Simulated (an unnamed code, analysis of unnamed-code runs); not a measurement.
## Charge state +1 of Al_i (6-fold void) in AlAs (F-43m)

How does the lattice of AlAs (F-43m) respond to Al_i (6-fold void) at charge +1, and which states lie at the filling edge? The model is a cell of 54 host atoms with 1 Al put in.

Program: the unnamed code. Level of theory: plane-wave PAW DFT, PBE; relaxation and single points of a defect supercell at fixed charge in a uniform background. Results are calculated unless marked as measured.

## 1. Set-up

The cell holds 55 atoms: 28 Al and 27 As. Its edges and angles: a = 12.150 Å, b = 12.150 Å, c = 12.150 Å, α = 60.0°, β = 60.0°, γ = 60.0°. It derives from AlAs (space group F-43m). Nearest the centre at fractional (0.208, 0.208, 0.708): Al55 at 0.00 Å, As6 at 2.37 Å, Al23 at 2.37 Å, Al11 at 2.37 Å, As24 at 2.37 Å, As12 at 2.37 Å, Al29 at 2.37 Å, As22 at 3.72 Å. The cell carries charge +1.

As a file:

```xyz
55
Lattice="0.0000 8.5915 8.5915 8.5915 0.0000 8.5915 8.5915 8.5915 0.0000" Properties=species:S:1:pos:R:3 pbc="T T T"
Al    0.0000    0.0000    0.0000
As    1.4319    1.4319    1.4319
Al    2.8638    2.8638    0.0000
As    4.2957    4.2957    1.4319
Al    5.7276    5.7276    0.0000
As    7.1596    7.1596    1.4319
Al    2.8638    0.0000    2.8638
As    4.2957    1.4319    4.2957
Al    5.7276    2.8638    2.8638
As    7.1596    4.2957    4.2957
Al    8.5915    5.7276    2.8638
As   10.0234    7.1596    4.2957
Al    5.7276    0.0000    5.7276
As    7.1596    1.4319    7.1596
Al    8.5915    2.8638    5.7276
As   10.0234    4.2957    7.1596
Al   11.4553    5.7276    5.7276
As   12.8872    7.1596    7.1596
Al    0.0000    2.8638    2.8638
As    1.4319    4.2957    4.2957
Al    2.8638    5.7276    2.8638
As    4.2957    7.1596    4.2957
Al    5.7276    8.5915    2.8638
As    7.1596   10.0234    4.2957
Al    2.8638    2.8638    5.7276
As    4.2957    4.2957    7.1596
Al    5.7276    5.7276    5.7276
As    7.1596    7.1596    7.1596
Al    8.5915    8.5915    5.7276
As   10.0234   10.0234    7.1596
Al    5.7276    2.8638    8.5915
As    7.1596    4.2957   10.0234
Al    8.5915    5.7276    8.5915
As   10.0234    7.1596   10.0234
Al   11.4553    8.5915    8.5915
As   12.8872   10.0234   10.0234
Al    0.0000    5.7276    5.7276
As    1.4319    7.1596    7.1596
Al    2.8638    8.5915    5.7276
As    4.2957   10.0234    7.1596
Al    5.7276   11.4553    5.7276
As    7.1596   12.8872    7.1596
Al    2.8638    5.7276    8.5915
As    4.2957    7.1596   10.0234
Al    5.7276    8.5915    8.5915
As    7.1596   10.0234   10.0234
Al    8.5915   11.4553    8.5915
As   10.0234   12.8872   10.0234
Al    5.7276    5.7276   11.4553
As    7.1596    7.1596   12.8872
Al    8.5915    8.5915   11.4553
As   10.0234   10.0234   12.8872
Al   11.4553   11.4553   11.4553
As   12.8872   12.8872   12.8872
Al    7.8755    7.8755    3.5798
```

Known beforehand: the electronic dielectric constant, 9.51, and the static one, 11.54, computed on the host (DFPT, PBEsol, on the r2SCAN cell), and a cell off the functional's own equilibrium shifts the ionic part.

The cell's shortest repeat is 12.2 Å.

## 2. Relaxation, PBE

Each atom starts 0.05 Å or so off its site in a random direction: a symmetric start keeps its symmetry, and would miss off-centre moves and Jahn–Teller distortions. Forces are taken at the zone centre alone. The cell holds 1 electron fewer than the neutral one, with a uniform background that keeps it neutral on the whole.

qp1.relax_smeared/input.yaml

```yaml
crystal:
  lattice:
    - [0.0, 2.86382453, 2.86382453]
    - [2.86382453, 0.0, 2.86382453]
    - [2.86382453, 2.86382453, 0.0]
  atoms:
    - { symbol: Al, position: [0.0, 0.0, 0.0] }
    - { symbol: As, position: [0.25, 0.25, 0.25] }
  supercell: [3, 3, 3]
  defects:
    - { interstitial: { symbol: Al, position: [0.208333, 0.208333, 0.708333] } }
total_charge: 1
basis:
  ecutwfc: 420
  xc_grid: 2
hamiltonian:
  xc: pbe
  pseudopotentials: { kind: paw, paw: { folder: soft_1 } }
kpoints:
  mp_grid: { grid: [1, 1, 1] }
scf:
  occupations: { method: fermi_dirac, width: 0.01 }
  max_iter: 100
output:
  forces: true
  charged_corrections: { epsilon: 9.51, static_epsilon: 11.54 }
relax:
  f_tol: 0.01
  max_steps: 80
  random_displacement: { amplitude: 0.05, seed: 252 }
checkpoint:
  write: "../qp1.relax_smeared.run"
  compress: false
  write_wavefunctions: true
  write_every: 100000
```

Command:

```
dft run input.yaml --threads 4 --pin off --max-ram 11304MiB --backend cpu --events-out ev --progress --plain --runs-dir out
```

Numbers of over 12 decimals in the logs are rounded to 6 here.

Output:

```text
[... repeated set-up lines and file paths are left out, and long positions are rounded to six places ...]
Engine: dft, aarch64-unknown-linux-gnu
Pseudopotentials: kind: paw
Pseudopotential: Al, paw, valence charge 3, recommended cutoff 420 eV (normal), soft_1/Al.paw
Pseudopotential: As, paw, valence charge 15, recommended cutoff 420 eV (normal), soft_1/As.paw
Functional definition: PBE
  parameter kappa = 0.804
  parameter beta = 0.066725
  exchange = pbe_x(kappa = kappa, mu = beta*pi^2/3)
  correlation = pbe_c(beta = beta)
Crystal: 55 atoms, lattice volume = 1268.332 Å³
Basis set: ecut = 420 eV, 24933 PW (Γ), exchange–correlation on 180×180×180 points (8 copies of the dense FFT grid, shifted against one another)
Bands: 299, of which v1, the nominal top of the filled ones, is band 244 counted from 1 (243 counted from 0)
Symmetry: 1 space group operations
k-points: 1
Non-local potential: Al, projectors of the file, l = 0: 2, l = 1: 2, l = 2: 1
Non-local potential: As, projectors of the file, l = 0: 2, l = 1: 2, l = 2: 3, l = 3: 1
PAW form: soft (Blöchl's): semilocal exchange-correlation on the pseudo side does not see the compensation charge
PAW one-centre angular grid: Al, 110 points (default); XC on 64 Gauss nodes
PAW one-centre angular grid: As, 590 points (default); XC on 64 Gauss nodes
Initial density: superposition of atomic densities (chi_scale 0.1, normalization cell, long waves kept (reshape's long-wave potential 0.05 eV rms))
Initial wavefunctions: pseudopotential atomic-orbital guess
Functional: x = pbe(κ = 0.804, μ = 0.219515), c = pbe(β = 0.066725)
SCF iter   1: F=—  HF=-146189.739942 eV  |F-HF|=—  |Δ(HF+E_count)|=         —  Δρ=4.00e-2  dr2=2.99e1  ethr=3.10e-3  ⟨swp⟩=6.0  Hψ=1119  notcnv=0  defer=21
preconditioner: auto → Resta (q_TF=auto, 2.327 Å⁻¹)  ε∞=4.5  [insulator: Δε(μ)=0.640 eV  Ē_g=8.200 eV  σ=0.010 eV  W_gap=1.00  n_scr=282 (ndim 8)  ℏωp=15.4 eV  f_vac=0.000  D(μ)=0.00/eV (n_scr^D=0)  ε∞_Penn≈4.5]
SCF iter   2: F=—  HF=-146184.634137 eV  |F-HF|=—  |Δ(HF+E_count)|=    5.11e0  Δρ=2.34e-2  dr2=8.62e0  ethr=3.10e-3  ⟨swp⟩=3.0  Hψ=396  notcnv=0  defer=51
SCF iter   3: F=—  HF=-146183.020682 eV  |F-HF|=—  |Δ(HF+E_count)|=    1.61e0  Δρ=4.94e-3  dr2=5.94e-1  ethr=1.77e-3  ⟨swp⟩=3.0  Hψ=481  notcnv=0  defer=51
SCF iter   4: F=—  HF=-146182.928069 eV  |F-HF|=—  |Δ(HF+E_count)|=   9.26e-2  Δρ=2.08e-3  dr2=8.86e-2  ethr=1.22e-4  ⟨swp⟩=3.0  Hψ=500  notcnv=0  defer=51
SCF iter   5: F=—  HF=-146182.984770 eV  |F-HF|=—  |Δ(HF+E_count)|=   5.67e-2  Δρ=9.01e-4  dr2=3.12e-2  ethr=1.82e-5  ⟨swp⟩=3.0  Hψ=475  notcnv=0  defer=51
SCF iter   6: F=—  HF=-146182.991222 eV  |F-HF|=—  |Δ(HF+E_count)|=   6.45e-3  Δρ=3.63e-4  dr2=3.71e-3  ethr=6.39e-6  ⟨swp⟩=5.0  Hψ=594  notcnv=0  defer=49
SCF iter   7: F=—  HF=-146182.994298 eV  |F-HF|=—  |Δ(HF+E_count)|=   3.08e-3  Δρ=1.39e-4  dr2=4.77e-4  ethr=7.61e-7  ⟨swp⟩=2.0  Hψ=500  notcnv=0  defer=49
SCF iter   8: F=—  HF=-146182.995137 eV  |F-HF|=—  |Δ(HF+E_count)|=   8.38e-4  Δρ=4.36e-5  dr2=5.29e-5  ethr=9.78e-8  ⟨swp⟩=2.0  Hψ=414  notcnv=0  defer=49
SCF iter   9: F=—  HF=-146182.995173 eV  |F-HF|=—  |Δ(HF+E_count)|=   3.62e-5  Δρ=1.22e-5  dr2=5.02e-6  ethr=1.08e-8  ⟨swp⟩=2.0  Hψ=359  notcnv=0  defer=49
SCF iter  10: F=-146182.995176 eV  HF=-146182.995176 eV  |F-HF|=1.04e-7  |Δ(HF+E_count)|=   3.09e-6  Δρ=3.02e-6  dr2=2.28e-7  ethr=5.12e-10  ⟨swp⟩=4.0  Hψ=1030  notcnv=0
SCF 1 converged in 10 iterations: F = -146182.995176 eV  dr2 = 2.28e-7
  greatest PAW one-centre occupation: 0.999 electrons in one spin orbital (limit 2), on the As atom at site 23 (counted from 0), in its partial waves of l = 2
relax step   1: F+E_penalty+E_count = -146182.99517607 eV  Δ(F+E_penalty+E_count) = +0.000e0 eV  max|allowed force component| = 2.920e0 eV/Å  Δτ_max = 0.0000 Å  (10 SCF iters, dr2 threshold 2.50e-6 eV, accepted)
[... the SCF cycles and remarks between the steps are left out from here to the last step ...]
relax step   2: F+E_penalty+E_count = -146184.61771773 eV  Δ(F+E_penalty+E_count) = -1.623e0 eV  max|allowed force component| = 9.010e-1 eV/Å  Δτ_max = 0.1911 Å  (6 SCF iters, dr2 threshold 1.00e-4 eV, accepted)
relax step   3: F+E_penalty+E_count = -146185.05449659 eV  Δ(F+E_penalty+E_count) = -4.368e-1 eV  max|allowed force component| = 8.714e-1 eV/Å  Δτ_max = 0.1965 Å  (5 SCF iters, dr2 threshold 5.07e-5 eV, accepted)
relax step   4: F+E_penalty+E_count = -146185.37783908 eV  Δ(F+E_penalty+E_count) = -3.233e-1 eV  max|allowed force component| = 7.019e-1 eV/Å  Δτ_max = 0.1915 Å  (5 SCF iters, dr2 threshold 7.23e-5 eV, accepted)
relax step   5: F+E_penalty+E_count = -146185.63602167 eV  Δ(F+E_penalty+E_count) = -2.582e-1 eV  max|allowed force component| = 4.306e-1 eV/Å  Δτ_max = 0.1950 Å  (4 SCF iters, dr2 threshold 1.00e-4 eV, accepted)
relax step   6: F+E_penalty+E_count = -146185.82103403 eV  Δ(F+E_penalty+E_count) = -1.850e-1 eV  max|allowed force component| = 2.291e-1 eV/Å  Δτ_max = 0.2000 Å  (4 SCF iters, dr2 threshold 6.98e-5 eV, accepted)
relax step   7: F+E_penalty+E_count = -146185.89996780 eV  Δ(F+E_penalty+E_count) = -7.893e-2 eV  max|allowed force component| = 3.220e-2 eV/Å  Δτ_max = 0.2000 Å  (5 SCF iters, dr2 threshold 1.48e-5 eV, accepted)
SCF iter   1: F=—  HF=-146185.904463 eV  |F-HF|=—  |Δ(HF+E_count)|=         —  Δρ=8.40e-4  dr2=8.14e-3  ethr=1.50e-5  ⟨swp⟩=6.0  Hψ=729  notcnv=0  defer=46
SCF iter   2: F=—  HF=-146185.903786 eV  |F-HF|=—  |Δ(HF+E_count)|=   6.76e-4  Δρ=4.70e-4  dr2=2.27e-3  ethr=1.67e-6  ⟨swp⟩=2.0  Hψ=345  notcnv=0  defer=46
SCF iter   3: F=—  HF=-146185.903672 eV  |F-HF|=—  |Δ(HF+E_count)|=   1.14e-4  Δρ=7.02e-5  dr2=6.95e-5  ethr=4.66e-7  ⟨swp⟩=2.0  Hψ=349  notcnv=0  defer=46
SCF iter   4: F=—  HF=-146185.903829 eV  |F-HF|=—  |Δ(HF+E_count)|=   1.57e-4  Δρ=2.27e-5  dr2=6.97e-6  ethr=1.42e-8  ⟨swp⟩=2.0  Hψ=497  notcnv=0  defer=46
SCF iter   5: F=—  HF=-146185.903829 eV  |F-HF|=—  |Δ(HF+E_count)|=   2.58e-8  Δρ=8.81e-6  dr2=9.98e-7  ethr=1.43e-9  ⟨swp⟩=2.0  Hψ=497  notcnv=0  defer=46
SCF iter   6: F=—  HF=-146185.903830 eV  |F-HF|=—  |Δ(HF+E_count)|=   1.22e-6  Δρ=2.77e-6  dr2=1.19e-7  ethr=2.04e-10  ⟨swp⟩=2.0  Hψ=497  notcnv=0  defer=46
SCF iter   7: F=-146185.903830 eV  HF=-146185.903830 eV  |F-HF|=7.16e-9  |Δ(HF+E_count)|=   1.79e-7  Δρ=6.81e-7  dr2=8.63e-9  ethr=2.05e-11  ⟨swp⟩=4.0  Hψ=847  notcnv=0
SCF 8 converged in 7 iterations: F = -146185.903830 eV  dr2 = 8.63e-9
relax step   8: F+E_penalty+E_count = -146185.90383041 eV  Δ(F+E_penalty+E_count) = -3.863e-3 eV  max|allowed force component| = 3.951e-3 eV/Å  Δτ_max = 0.0439 Å  (7 SCF iters, accepted)
NSCF: frozen V_eff on 1 k-points
the band table was solved once a step of the walk had ended and its energy, with any forces and stress, was formed, with the checks that follow a solve (1177 applications of the Hamiltonian). They found nothing against the state; [...]
SCF converged after 7 iterations
Free energy (F): -146185.903830 eV
Harris-Foulkes:  -146185.903830 eV  (|F-HF|=7.16e-9)
Internal energy: -146185.903830 eV  (E = F + TS)
E sigma→0 (E₀):  -146185.903830 eV
Fermi energy:    6.891336 eV
--- Per-component energies (eV) ---
  E_band       = -7327.544408
  E_kinetic    = 3290.354214
  E_local      = -64959.312091  (includes V_loc(G=0)·N_el)
  E_nonlocal   = -10341.295784
  E_hartree    = 35312.641683
  E_xc         = -2950.870198
  E_vxc        = -2801.510522  (∫ρ·V_xc dr)
  E_paw        = -67513.026819  (= ΣΔE_a)
  E_vpaw       = -3141.066064  (= ΣTr[D̂ρ^β])
  E_aug_tail   = -0.000176  (compensation charges beyond the density's cutoff)
  E_ewald      = -39024.394660
  E_smearing   = -0.000000  (= −TS)
  E_closure    = -0.000000  (closes the sum)
  E_deformation_potential = 12.440898  (in the stress; not in F)
  Σ components = -146185.903830   (vs F -146185.903830, Δ=0.00e0)
--- Forces (eV/Å), atoms counted from 1 ---
  atom   1  Al     0.00086542     0.00087971    -0.00064801
  atom   2  As     0.00036792     0.00044775    -0.00065410
  [... 3 atoms left out ...]
  atom   6  As     0.00044920     0.00020984    -0.00387827
  [... 3 atoms left out ...]
  atom  10  As    -0.00064261    -0.00198271     0.00043760
  atom  11  Al    -0.00071241     0.00093061     0.00073075
  atom  12  As     0.00395106     0.00041347    -0.00033139
  [... 9 atoms left out ...]
  atom  22  As    -0.00332734    -0.00068656     0.00043092
  atom  23  Al     0.00183588    -0.00002227     0.00028930
  atom  24  As     0.00032131     0.00376925    -0.00025790
  [... 4 atoms left out ...]
  atom  29  Al    -0.00084303    -0.00033316    -0.00168780
  [... 25 atoms left out ...]
  atom  55  Al    -0.00352147    -0.00229999     0.00378325
  max |Σ_I F_I| component: 2.26e-5 eV/Å
--- Charged-cell corrections in eV (Makov–Payne, q = +1.000 e, ε = 11.540) ---
  F (periodic)     = -146185.903830  (uncorrected; the corrections below are reported, never added to it)
  E_corr1          = +0.166473  (monopole, q²α_M/2εL)
  F Makov-Payne    = -146185.737357  (F + E_corr1; no measured alignment; for a localised charge, not one spread in a band: unchecked)
  no potential alignment in this run, which stands beside a crystal: run the host's input off dft write-host-input, and read the two finished runs by dft place-levels (neither reads a slab, a wire or a sheet, whose cell leaves a vacuum)
--- Band table (eV) ---
  k-point 0: bands = ["-28.5185", "-28.5183", "-28.5180", "-28.5177", [... 291 left out ...] "11.4407", "12.0383", "12.0384", "12.0384"]
--- Relaxed structure (8 steps of the walk, 8 accepted, 0 SCFs on fresh bases) ---
  F+E_penalty+E_count = -146185.90383041 eV   max|allowed force component| = 3.951e-3 eV/Å
  atoms:
    - { symbol: Al, position: [-0.001271, -0.001906, 0.004460] }
    - { symbol: As, position: [0.082570, 0.081943, 0.086129] }
    [... 3 atoms left out ...]
    - { symbol: As, position: [0.083577, 0.082939, 0.751517] }
    [... 3 atoms left out ...]
    - { symbol: As, position: [0.083371, 0.414553, 0.420114] }
    - { symbol: Al, position: [-0.015625, 0.337068, 0.674069] }
    - { symbol: As, position: [0.083558, 0.414555, 0.751522] }
    [... 9 atoms left out ...]
    - { symbol: As, position: [0.415177, 0.082758, 0.420119] }
    - { symbol: Al, position: [0.337707, -0.016217, 0.674046] }
    - { symbol: As, position: [0.415200, 0.082928, 0.751526] }
    [... 4 atoms left out ...]
    - { symbol: Al, position: [0.337683, 0.337046, 0.674063] }
    [... 25 atoms left out ...]
    - { symbol: Al, position: [0.249070, 0.248504, 0.586495] }
```

It took 1.7 min on 4 threads of Arm Neoverse V2, shared host; peak memory 1.6 GiB; 3.7 min of CPU time.

The steps of the relaxation:

```tsv
step	energy less that of the first step (eV)	largest force component (eV/Å)
1	0.0000	2.9205
2	-1.6225	0.9010
3	-2.0593	0.8714
4	-2.3827	0.7019
5	-2.6408	0.4306
6	-2.8259	0.2291
7	-2.9048	0.0322
8	-2.9087	0.0040
```

The atoms that moved most (Å, from the sites as typed, ahead of the random displacement, the mean shift of all atoms taken out):

```tsv
atom	dx	dy	dz	length
Al55	-0.699	-0.700	0.699	1.211
Al11	0.098	-0.073	-0.098	0.157
Al23	-0.073	0.098	-0.098	0.157
Al29	0.098	0.098	0.073	0.157
Al27	-0.068	-0.068	0.068	0.117
As48	0.069	-0.041	-0.069	0.106
As36	-0.041	0.069	-0.069	0.106
As30	0.069	0.069	0.041	0.105
```

The largest force component ends at 0.0040 eV/Å, within the tolerance of 0.01 eV/Å. The energy fell by 2.91 eV, counted from the randomly displaced start.

Neighbours of Al55 at the end:

```tsv
atom	distance (Å)
Al11	2.626
Al23	2.626
Al29	2.626
Al27	2.626
As6	2.844
As12	2.844
As24	2.845
As10	2.853
As22	2.853
As28	2.854
```

(Continued in part 2 of 2.)

[Logs are printed without paths, hosts, clocks, repeated set-up lines and the standing remarks that a program may print on its own settings, such as how far it seeks lower states.]

[Hosts, paths, dates, database ids (printed as entryN), source tags and the programs' standing remarks are cut or masked in the printed files.]

[A defect's name tells the site on which it was built; relaxed atoms can leave that site.]

[For some hosts the program warned that the k-mesh of the response run may be too coarse for force constants and the static dielectric constant; such warnings are not shown here.]
